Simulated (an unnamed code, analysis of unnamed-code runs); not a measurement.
**Charge state −1 of V_Al in AlAs (F-43m)**

Wanted: the geometry of V_Al at charge −1 in AlAs (F-43m), and the states that it brings. We take a cell of 54 host atoms with 1 Al taken out.

Main program and level: unnamed code; plane-wave PAW DFT, PBE; relaxation and single points of a defect supercell at fixed charge in a uniform background.

## (1) Set-up

The cell holds 53 atoms: 26 Al and 27 As. Its edges and angles: a = 12.150 Å, b = 12.150 Å, c = 12.150 Å, α = 60.0°, β = 60.0°, γ = 60.0°. It derives from AlAs (space group F-43m). Nearest the centre at fractional (0.333, 0.667, 0.667): As30 at 2.48 Å, As34 at 2.48 Å, As18 at 2.48 Å, As35 at 2.48 Å, Al50 at 4.05 Å, Al46 at 4.05 Å, Al23 at 4.05 Å, Al31 at 4.05 Å. The cell carries charge −1.

Coordinates:

```xyz
53
Lattice="0.0000 8.5915 8.5915 8.5915 0.0000 8.5915 8.5915 8.5915 0.0000" Properties=species:S:1:pos:R:3 pbc="T T T"
Al    0.0000    0.0000    0.0000
As    1.4319    1.4319    1.4319
Al    2.8638    2.8638    0.0000
As    4.2957    4.2957    1.4319
Al    5.7276    5.7276    0.0000
As    7.1596    7.1596    1.4319
Al    2.8638    0.0000    2.8638
As    4.2957    1.4319    4.2957
Al    5.7276    2.8638    2.8638
As    7.1596    4.2957    4.2957
Al    8.5915    5.7276    2.8638
As   10.0234    7.1596    4.2957
Al    5.7276    0.0000    5.7276
As    7.1596    1.4319    7.1596
Al    8.5915    2.8638    5.7276
As   10.0234    4.2957    7.1596
Al   11.4553    5.7276    5.7276
As   12.8872    7.1596    7.1596
Al    0.0000    2.8638    2.8638
As    1.4319    4.2957    4.2957
Al    2.8638    5.7276    2.8638
As    4.2957    7.1596    4.2957
Al    5.7276    8.5915    2.8638
As    7.1596   10.0234    4.2957
Al    2.8638    2.8638    5.7276
As    4.2957    4.2957    7.1596
Al    5.7276    5.7276    5.7276
As    7.1596    7.1596    7.1596
Al    8.5915    8.5915    5.7276
As   10.0234   10.0234    7.1596
Al    5.7276    2.8638    8.5915
As    7.1596    4.2957   10.0234
Al    8.5915    5.7276    8.5915
As   10.0234    7.1596   10.0234
As   12.8872   10.0234   10.0234
Al    0.0000    5.7276    5.7276
As    1.4319    7.1596    7.1596
Al    2.8638    8.5915    5.7276
As    4.2957   10.0234    7.1596
Al    5.7276   11.4553    5.7276
As    7.1596   12.8872    7.1596
Al    2.8638    5.7276    8.5915
As    4.2957    7.1596   10.0234
Al    5.7276    8.5915    8.5915
As    7.1596   10.0234   10.0234
Al    8.5915   11.4553    8.5915
As   10.0234   12.8872   10.0234
Al    5.7276    5.7276   11.4553
As    7.1596    7.1596   12.8872
Al    8.5915    8.5915   11.4553
As   10.0234   10.0234   12.8872
Al   11.4553   11.4553   11.4553
As   12.8872   12.8872   12.8872
```

Screening for the image-charge correction: ε∞ = 9.51, ε0 = 11.54, computed on the host (DFPT, PBEsol, on the r2SCAN cell), and a cell off the functional's own equilibrium shifts the ionic part.

The cell's shortest repeat is 12.2 Å.

## (2) Relaxing the atoms, PBE

Each atom starts 0.05 Å or so off its site in a random direction: a symmetric start keeps its symmetry, and would miss off-centre moves and Jahn–Teller distortions. Forces are taken at the zone centre alone. The cell holds 1 electron more than the neutral one, with a uniform background that keeps it neutral on the whole.

qm1.relax_smeared/input.yaml

```yaml
crystal:
  lattice:
    - [0.0, 2.86382453, 2.86382453]
    - [2.86382453, 0.0, 2.86382453]
    - [2.86382453, 2.86382453, 0.0]
  atoms:
    - { symbol: Al, position: [0.0, 0.0, 0.0] }
    - { symbol: As, position: [0.25, 0.25, 0.25] }
  supercell: [3, 3, 3]
  defects: [{ vacancy: 34 }]
total_charge: -1
basis:
  ecutwfc: 420
  xc_grid: 2
hamiltonian:
  xc: pbe
  pseudopotentials: { kind: paw, paw: { folder: soft_1 } }
kpoints:
  mp_grid: { grid: [1, 1, 1] }
scf:
  occupations: { method: fermi_dirac, width: 0.01 }
  max_iter: 100
output:
  forces: true
  charged_corrections: { epsilon: 9.51, static_epsilon: 11.54 }
relax:
  f_tol: 0.01
  max_steps: 80
  random_displacement: { amplitude: 0.05, seed: 8928 }
checkpoint:
  write: "../qm1.relax_smeared.run"
  compress: false
  write_wavefunctions: true
  write_every: 100000
```

The run is started by

```bash
$ dft run input.yaml --threads 4 --pin off --max-ram 7536MiB --backend cpu --events-out ev --progress --plain --runs-dir out
```

Numbers of over 12 decimals in the logs are rounded to 6 here.

Output:

```text
[... repeated set-up lines and file paths are left out, and long positions are rounded to six places ...]
Engine: dft, aarch64-unknown-linux-gnu
Pseudopotentials: kind: paw
Pseudopotential: Al, paw, valence charge 3, recommended cutoff 420 eV (normal), soft_1/Al.paw
Pseudopotential: As, paw, valence charge 15, recommended cutoff 420 eV (normal), soft_1/As.paw
Functional definition: PBE
  parameter kappa = 0.804
  parameter beta = 0.066725
  exchange = pbe_x(kappa = kappa, mu = beta*pi^2/3)
  correlation = pbe_c(beta = beta)
Crystal: 53 atoms, lattice volume = 1268.332 Å³
Basis set: ecut = 420 eV, 24933 PW (Γ), exchange–correlation on 180×180×180 points (8 copies of the dense FFT grid, shifted against one another)
Bands: 295, of which v1, the nominal top of the filled ones, is band 242 counted from 1 (241 counted from 0)
Symmetry: 1 space group operations
k-points: 1
Non-local potential: Al, projectors of the file, l = 0: 2, l = 1: 2, l = 2: 1
Non-local potential: As, projectors of the file, l = 0: 2, l = 1: 2, l = 2: 3, l = 3: 1
PAW form: soft (Blöchl's): semilocal exchange-correlation on the pseudo side does not see the compensation charge
PAW one-centre angular grid: Al, 110 points (default); XC on 64 Gauss nodes
PAW one-centre angular grid: As, 590 points (default); XC on 64 Gauss nodes
Initial density: superposition of atomic densities (chi_scale 0.1, normalization cell, long waves kept (reshape's long-wave potential 0.05 eV rms))
Initial wavefunctions: pseudopotential atomic-orbital guess
Functional: x = pbe(κ = 0.804, μ = 0.219515), c = pbe(β = 0.066725)
SCF iter   1: F=—  HF=-145099.487296 eV  |F-HF|=—  |Δ(HF+E_count)|=         —  Δρ=3.80e-2  dr2=2.13e1  ethr=3.10e-3  ⟨swp⟩=5.0  Hψ=1032  notcnv=0  defer=37
preconditioner: auto → Resta (q_TF=auto, 2.324 Å⁻¹)  ε∞=4.6  [insulator: Δε(μ)=0.048 eV  Ē_g=8.008 eV  σ=0.010 eV  W_gap=0.84  n_scr=282 (ndim 8)  ℏωp=15.3 eV  f_vac=0.000  D(μ)=31.60/eV (n_scr^D=180)  ε∞_Penn≈4.6]
SCF iter   2: F=—  HF=-145097.213742 eV  |F-HF|=—  |Δ(HF+E_count)|=    2.27e0  Δρ=2.36e-2  dr2=8.69e0  ethr=3.10e-3  ⟨swp⟩=2.0  Hψ=346  notcnv=0  defer=44
SCF iter   3: F=—  HF=-145096.410189 eV  |F-HF|=—  |Δ(HF+E_count)|=   8.04e-1  Δρ=1.31e-2  dr2=5.19e0  ethr=1.80e-3  ⟨swp⟩=2.0  Hψ=339  notcnv=0  defer=45
SCF iter   4: F=—  HF=-145096.038362 eV  |F-HF|=—  |Δ(HF+E_count)|=   3.72e-1  Δρ=6.07e-3  dr2=1.37e0  ethr=1.07e-3  ⟨swp⟩=3.0  Hψ=374  notcnv=0  defer=45
SCF iter   5: F=—  HF=-145096.018925 eV  |F-HF|=—  |Δ(HF+E_count)|=   1.94e-2  Δρ=5.88e-3  dr2=1.60e0  ethr=2.84e-4  ⟨swp⟩=1.0  Hψ=340  notcnv=0  defer=45
SCF iter   6: F=—  HF=-145096.042451 eV  |F-HF|=—  |Δ(HF+E_count)|=   2.35e-2  Δρ=4.35e-3  dr2=9.02e-1  ethr=2.84e-4  ⟨swp⟩=2.0  Hψ=255  notcnv=0  defer=45
SCF iter   7: F=—  HF=-145096.043973 eV  |F-HF|=—  |Δ(HF+E_count)|=   1.52e-3  Δρ=3.66e-3  dr2=7.00e-1  ethr=1.86e-4  ⟨swp⟩=2.0  Hψ=275  notcnv=0  defer=45
SCF iter   8: F=—  HF=-145096.024708 eV  |F-HF|=—  |Δ(HF+E_count)|=   1.93e-2  Δρ=9.20e-4  dr2=3.18e-2  ethr=1.45e-4  ⟨swp⟩=1.0  Hψ=250  notcnv=0  defer=45
SCF iter   9: F=—  HF=-145096.027755 eV  |F-HF|=—  |Δ(HF+E_count)|=   3.05e-3  Δρ=2.03e-3  dr2=2.16e-1  ethr=6.57e-6  ⟨swp⟩=3.0  Hψ=386  notcnv=0  defer=45
SCF iter  10: F=—  HF=-145096.025562 eV  |F-HF|=—  |Δ(HF+E_count)|=   2.19e-3  Δρ=1.12e-3  dr2=6.63e-2  ethr=6.57e-6  ⟨swp⟩=2.0  Hψ=255  notcnv=0  defer=45
SCF iter  11: F=—  HF=-145096.024663 eV  |F-HF|=—  |Δ(HF+E_count)|=   8.99e-4  Δρ=4.01e-4  dr2=7.88e-3  ethr=6.57e-6  ⟨swp⟩=1.0  Hψ=250  notcnv=0  defer=45
SCF iter  12: F=—  HF=-145096.024607 eV  |F-HF|=—  |Δ(HF+E_count)|=   5.56e-5  Δρ=1.94e-4  dr2=1.94e-3  ethr=1.63e-6  ⟨swp⟩=1.0  Hψ=250  notcnv=0  defer=45
SCF iter  13: F=—  HF=-145096.024805 eV  |F-HF|=—  |Δ(HF+E_count)|=   1.98e-4  Δρ=1.77e-4  dr2=1.69e-3  ethr=4.01e-7  ⟨swp⟩=1.0  Hψ=295  notcnv=0  defer=45
SCF iter  14: F=—  HF=-145096.024785 eV  |F-HF|=—  |Δ(HF+E_count)|=   2.03e-5  Δρ=7.55e-5  dr2=3.05e-4  ethr=3.49e-7  ⟨swp⟩=1.0  Hψ=250  notcnv=0  defer=45
SCF iter  15: F=—  HF=-145096.024781 eV  |F-HF|=—  |Δ(HF+E_count)|=   4.18e-6  Δρ=8.23e-6  dr2=3.56e-6  ethr=6.29e-8  ⟨swp⟩=1.0  Hψ=250  notcnv=0  defer=45
SCF iter  16: F=-145096.024781 eV  HF=-145096.024781 eV  |F-HF|=3.33e-7  |Δ(HF+E_count)|=   1.36e-7  Δρ=3.16e-6  dr2=4.27e-7  ethr=5.17e-10  ⟨swp⟩=3.0  Hψ=785  notcnv=0
SCF 1 converged in 16 iterations: F = -145096.024781 eV  dr2 = 4.27e-7
  greatest PAW one-centre occupation: 0.999 electrons in one spin orbital (limit 2), on the As atom at site 34 (counted from 0), in its partial waves of l = 2
relax step   1: F+E_penalty+E_count = -145096.02478055 eV  Δ(F+E_penalty+E_count) = +0.000e0 eV  max|allowed force component| = 9.225e-1 eV/Å  Δτ_max = 0.0000 Å  (16 SCF iters, dr2 threshold 2.50e-6 eV, accepted)
[... the SCF cycles and remarks between the steps are left out from here to the last step ...]
relax step   2: F+E_penalty+E_count = -145096.65374964 eV  Δ(F+E_penalty+E_count) = -6.290e-1 eV  max|allowed force component| = 2.714e-1 eV/Å  Δτ_max = 0.0973 Å  (17 SCF iters, dr2 threshold 5.32e-5 eV, accepted)
relax step   3: F+E_penalty+E_count = -145096.69860598 eV  Δ(F+E_penalty+E_count) = -4.486e-2 eV  max|allowed force component| = 3.934e-2 eV/Å  Δτ_max = 0.0433 Å  (17 SCF iters, dr2 threshold 4.60e-6 eV, accepted)
relax step   4: F+E_penalty+E_count = -145096.70002360 eV  Δ(F+E_penalty+E_count) = -1.418e-3 eV  max|allowed force component| = 1.416e-2 eV/Å  Δτ_max = 0.0113 Å  (19 SCF iters, accepted)
SCF iter   1: F=—  HF=-145096.704674 eV  |F-HF|=—  |Δ(HF+E_count)|=         —  Δρ=2.24e-3  dr2=2.64e-1  ethr=1.11e-4  ⟨swp⟩=5.0  Hψ=581  notcnv=0  defer=14
SCF iter   2: F=—  HF=-145096.703796 eV  |F-HF|=—  |Δ(HF+E_count)|=   8.78e-4  Δρ=1.20e-3  dr2=8.54e-2  ethr=5.45e-5  ⟨swp⟩=1.0  Hψ=340  notcnv=0  defer=35
SCF iter   3: F=—  HF=-145096.700627 eV  |F-HF|=—  |Δ(HF+E_count)|=   3.17e-3  Δρ=6.54e-4  dr2=2.21e-2  ethr=1.76e-5  ⟨swp⟩=2.0  Hψ=283  notcnv=0  defer=45
SCF iter   4: F=—  HF=-145096.700521 eV  |F-HF|=—  |Δ(HF+E_count)|=   1.06e-4  Δρ=3.30e-4  dr2=5.00e-3  ethr=4.57e-6  ⟨swp⟩=2.0  Hψ=251  notcnv=0  defer=45
SCF iter   5: F=—  HF=-145096.700364 eV  |F-HF|=—  |Δ(HF+E_count)|=   1.57e-4  Δρ=1.55e-4  dr2=1.33e-3  ethr=1.03e-6  ⟨swp⟩=2.0  Hψ=378  notcnv=0  defer=45
SCF iter   6: F=—  HF=-145096.700346 eV  |F-HF|=—  |Δ(HF+E_count)|=   1.86e-5  Δρ=1.15e-4  dr2=6.08e-4  ethr=2.74e-7  ⟨swp⟩=1.0  Hψ=250  notcnv=0  defer=45
SCF iter   7: F=—  HF=-145096.700367 eV  |F-HF|=—  |Δ(HF+E_count)|=   2.17e-5  Δρ=1.10e-4  dr2=4.69e-4  ethr=1.26e-7  ⟨swp⟩=1.0  Hψ=250  notcnv=0  defer=45
SCF iter   8: F=—  HF=-145096.700347 eV  |F-HF|=—  |Δ(HF+E_count)|=   2.03e-5  Δρ=6.04e-5  dr2=1.73e-4  ethr=9.68e-8  ⟨swp⟩=2.0  Hψ=251  notcnv=0  defer=45
SCF iter   9: F=—  HF=-145096.700324 eV  |F-HF|=—  |Δ(HF+E_count)|=   2.27e-5  Δρ=7.46e-5  dr2=2.46e-4  ethr=3.58e-8  ⟨swp⟩=2.0  Hψ=251  notcnv=0  defer=45
SCF iter  10: F=—  HF=-145096.700312 eV  |F-HF|=—  |Δ(HF+E_count)|=   1.28e-5  Δρ=4.05e-5  dr2=1.04e-4  ethr=3.58e-8  ⟨swp⟩=2.0  Hψ=332  notcnv=0  defer=45
SCF iter  11: F=—  HF=-145096.700326 eV  |F-HF|=—  |Δ(HF+E_count)|=   1.42e-5  Δρ=3.10e-5  dr2=5.09e-5  ethr=2.16e-8  ⟨swp⟩=2.0  Hψ=281  notcnv=0  defer=45
SCF iter  12: F=—  HF=-145096.700406 eV  |F-HF|=—  |Δ(HF+E_count)|=   8.05e-5  Δρ=2.33e-5  dr2=2.04e-5  ethr=1.05e-8  ⟨swp⟩=2.0  Hψ=282  notcnv=0  defer=45
SCF iter  13: F=—  HF=-145096.700405 eV  |F-HF|=—  |Δ(HF+E_count)|=   1.68e-6  Δρ=2.04e-5  dr2=1.69e-5  ethr=4.22e-9  ⟨swp⟩=2.0  Hψ=306  notcnv=0  defer=45
SCF iter  14: F=—  HF=-145096.700403 eV  |F-HF|=—  |Δ(HF+E_count)|=   1.07e-6  Δρ=1.76e-5  dr2=1.31e-5  ethr=3.48e-9  ⟨swp⟩=2.0  Hψ=331  notcnv=0  defer=45
SCF iter  15: F=—  HF=-145096.700402 eV  |F-HF|=—  |Δ(HF+E_count)|=   1.93e-6  Δρ=7.29e-6  dr2=2.51e-6  ethr=2.71e-9  ⟨swp⟩=2.0  Hψ=354  notcnv=0  defer=45
SCF iter  16: F=—  HF=-145096.700402 eV  |F-HF|=—  |Δ(HF+E_count)|=   5.65e-8  Δρ=3.90e-6  dr2=8.10e-7  ethr=5.19e-10  ⟨swp⟩=2.0  Hψ=327  notcnv=0  defer=45
SCF iter  17: F=—  HF=-145096.700402 eV  |F-HF|=—  |Δ(HF+E_count)|=   1.32e-8  Δρ=2.76e-6  dr2=4.22e-7  ethr=1.67e-10  ⟨swp⟩=2.0  Hψ=328  notcnv=0  defer=45
SCF iter  18: F=—  HF=-145096.700402 eV  |F-HF|=—  |Δ(HF+E_count)|=   1.07e-8  Δρ=2.58e-6  dr2=3.73e-7  ethr=8.72e-11  ⟨swp⟩=1.0  Hψ=250  notcnv=0  defer=45
SCF iter  19: F=—  HF=-145096.700402 eV  |F-HF|=—  |Δ(HF+E_count)|=   1.23e-8  Δρ=2.23e-6  dr2=2.92e-7  ethr=7.71e-11  ⟨swp⟩=1.0  Hψ=250  notcnv=0  defer=45
SCF iter  20: F=—  HF=-145096.700402 eV  |F-HF|=—  |Δ(HF+E_count)|=   2.63e-8  Δρ=1.86e-6  dr2=2.03e-7  ethr=6.03e-11  ⟨swp⟩=2.0  Hψ=297  notcnv=0  defer=45
SCF iter  21: F=—  HF=-145096.700402 eV  |F-HF|=—  |Δ(HF+E_count)|=   4.69e-9  Δρ=1.54e-6  dr2=1.41e-7  ethr=4.19e-11  ⟨swp⟩=1.0  Hψ=250  notcnv=0  defer=45
SCF iter  22: F=-145096.700401 eV  HF=-145096.700402 eV  |F-HF|=7.44e-8  |Δ(HF+E_count)|=   1.46e-8  Δρ=1.33e-6  dr2=8.80e-8  ethr=2.07e-11  ⟨swp⟩=3.0  Hψ=765  notcnv=0
SCF 5 converged in 22 iterations: F = -145096.700401 eV  dr2 = 8.80e-8
relax step   5: F+E_penalty+E_count = -145096.70040145 eV  Δ(F+E_penalty+E_count) = -3.778e-4 eV  max|allowed force component| = 3.211e-3 eV/Å  Δτ_max = 0.0197 Å  (22 SCF iters, accepted)
NSCF: frozen V_eff on 1 k-points
the band table was solved once a step of the walk had ended and its energy, with any forces and stress, was formed, with the checks that follow a solve (1082 applications of the Hamiltonian). They found nothing against the state; [...]
SCF converged after 22 iterations
Free energy (F): -145096.700401 eV
Harris-Foulkes:  -145096.700402 eV  (|F-HF|=7.44e-8)
Internal energy: -145096.662215 eV  (E = F + TS)
E sigma→0 (E₀):  -145096.681308 eV
Entropy (-TS):   -0.038186 eV (-0.720 meV/atom)
Fermi energy:    6.157038 eV
--- Per-component energies (eV) ---
  E_band       = -7472.620827
  E_kinetic    = 3255.555665
  E_local      = -65214.269486  (includes V_loc(G=0)·N_el)
  E_nonlocal   = -10361.604215
  E_hartree    = 35368.669020
  E_xc         = -2887.036058
  E_vxc        = -2757.766531  (∫ρ·V_xc dr)
  E_paw        = -66573.204402  (= ΣΔE_a)
  E_vpaw       = -3131.882522  (= ΣTr[D̂ρ^β])
  E_aug_tail   = -0.000160  (compensation charges beyond the density's cutoff)
  E_ewald      = -38684.772580
  E_smearing   = -0.038186  (= −TS)
  E_closure    = -0.000000  (closes the sum)
  E_deformation_potential = -12.048136  (in the stress; not in F)
  Σ components = -145096.700401   (vs F -145096.700401, Δ=0.00e0)
--- Forces (eV/Å), atoms counted from 1 ---
  atom   1  Al    -0.00066949    -0.00036095     0.00046990
  atom   2  As     0.00045426     0.00024840    -0.00006329
  [... 2 atoms left out ...]
  atom   5  Al     0.00003165    -0.00050369    -0.00024352
  [... 12 atoms left out ...]
  atom  18  As    -0.00022355    -0.00012939    -0.00069969
  [... 4 atoms left out ...]
  atom  23  Al     0.00079941     0.00321070     0.00082704
  [... 1 atom left out ...]
  atom  25  Al     0.00074123     0.00030682     0.00012388
  [... 4 atoms left out ...]
  atom  30  As     0.00038702    -0.00048098     0.00144211
  atom  31  Al    -0.00091161    -0.00007382     0.00084048
  [... 2 atoms left out ...]
  atom  34  As    -0.00014791    -0.00055356    -0.00021581
  atom  35  As    -0.00143657    -0.00083794    -0.00112315
  [... 10 atoms left out ...]
  atom  46  Al     0.00008304     0.00079505    -0.00132524
  [... 5 atoms left out ...]
  atom  52  Al     0.00109205     0.00035599    -0.00083368
  [... 1 atom left out ...]
  max |Σ_I F_I| component: 2.97e-6 eV/Å
--- Charged-cell corrections in eV (Makov–Payne, q = -1.000 e, ε = 11.540) ---
  F (periodic)     = -145096.700401  (uncorrected; the corrections below are reported, never added to it)
  E_corr1          = +0.166473  (monopole, q²α_M/2εL)
  F Makov-Payne    = -145096.533928  (F + E_corr1; no measured alignment; for a localised charge, not one spread in a band: unchecked)
  no potential alignment in this run, which stands beside a crystal: run the host's input off dft write-host-input, and read the two finished runs by dft place-levels (neither reads a slab, a wire or a sheet, whose cell leaves a vacuum)
--- Band table (eV) ---
  k-point 0: bands = ["-28.6914", "-28.6899", "-28.6893", "-28.6888", [... 287 left out ...] "10.6145", "11.0736", "11.0739", "11.0743"]
--- Relaxed structure (5 steps of the walk, 5 accepted, 0 SCFs on fresh bases) ---
  F+E_penalty+E_count = -145096.70040145 eV   max|allowed force component| = 3.211e-3 eV/Å
  atoms:
    - { symbol: Al, position: [0.001249, -0.000954, -0.000863] }
    - { symbol: As, position: [0.083791, 0.083122, 0.083174] }
    [... 2 atoms left out ...]
    - { symbol: Al, position: [0.001641, -0.004393, 0.668012] }
    [... 12 atoms left out ...]
    - { symbol: As, position: [0.083499, 0.749892, 0.750032] }
    [... 4 atoms left out ...]
    - { symbol: Al, position: [0.335318, -0.004061, 0.667890] }
    [... 1 atom left out ...]
    - { symbol: Al, position: [0.335380, 0.334003, -0.004105] }
    [... 4 atoms left out ...]
    - { symbol: As, position: [0.417618, 0.415368, 0.750217] }
    - { symbol: Al, position: [0.335326, 0.667876, -0.003932] }
    [... 2 atoms left out ...]
    - { symbol: As, position: [0.417351, 0.749812, 0.416348] }
    - { symbol: As, position: [0.417773, 0.750242, 0.750385] }
    [... 10 atoms left out ...]
    - { symbol: Al, position: [0.663317, 0.334091, 0.667904] }
    [... 5 atoms left out ...]
    - { symbol: Al, position: [0.663463, 0.667901, 0.667884] }
    [... 1 atom left out ...]
```

Run time: 70 s. Hardware: 4 threads of Arm Neoverse V2, shared host; peak memory 1.6 GiB; 4.4 min of CPU time.

The steps of the relaxation:

```csv
step,energy less that of the first step (eV),largest force component (eV/Å)
1,0.0000,0.9225
2,-0.6290,0.2714
3,-0.6738,0.0393
4,-0.6752,0.0142
5,-0.6756,0.0032
```

The atoms that moved most (Å, from the sites as typed, ahead of the random displacement, the mean shift of all atoms taken out):

```csv
atom,dx,dy,dz,length
Al33,0.023,0.023,0.027,0.042
Al21,-0.027,0.022,-0.023,0.042
Al50,0.022,-0.028,-0.022,0.042
Al17,0.026,0.022,0.023,0.041
Al5,-0.023,0.022,-0.027,0.041
Al13,-0.022,-0.027,0.022,0.041
Al29,0.022,0.025,0.022,0.040
Al25,-0.026,-0.021,0.020,0.039
```

The largest force component ends at 0.0032 eV/Å, within the tolerance of 0.01 eV/Å. The energy fell by 0.68 eV, counted from the randomly displaced start.

The atoms nearest to the centre after the run:

```csv
atom,distance (Å)
As18,2.479
As34,2.483
As30,2.493
As35,2.497
Al17,4.013
Al5,4.013
Al13,4.015
Al33,4.017
Al21,4.017
Al29,4.020
Al23,4.020
Al25,4.021
Al31,4.022
Al50,4.023
Al46,4.025
Al52,4.026
```

(Part 1 of 2 ends here.)

[Logs are printed without paths, hosts, clocks, repeated set-up lines and the standing remarks that a program may print on its own settings, such as how far it seeks lower states.]

[Hosts, paths, dates, database ids (printed as entryN), source tags and the programs' standing remarks are cut or masked in the printed files.]

[A defect's name tells the site on which it was built; relaxed atoms can leave that site.]

[For some hosts the program warned that the k-mesh of the response run may be too coarse for force constants and the static dielectric constant; such warnings are not shown here.]
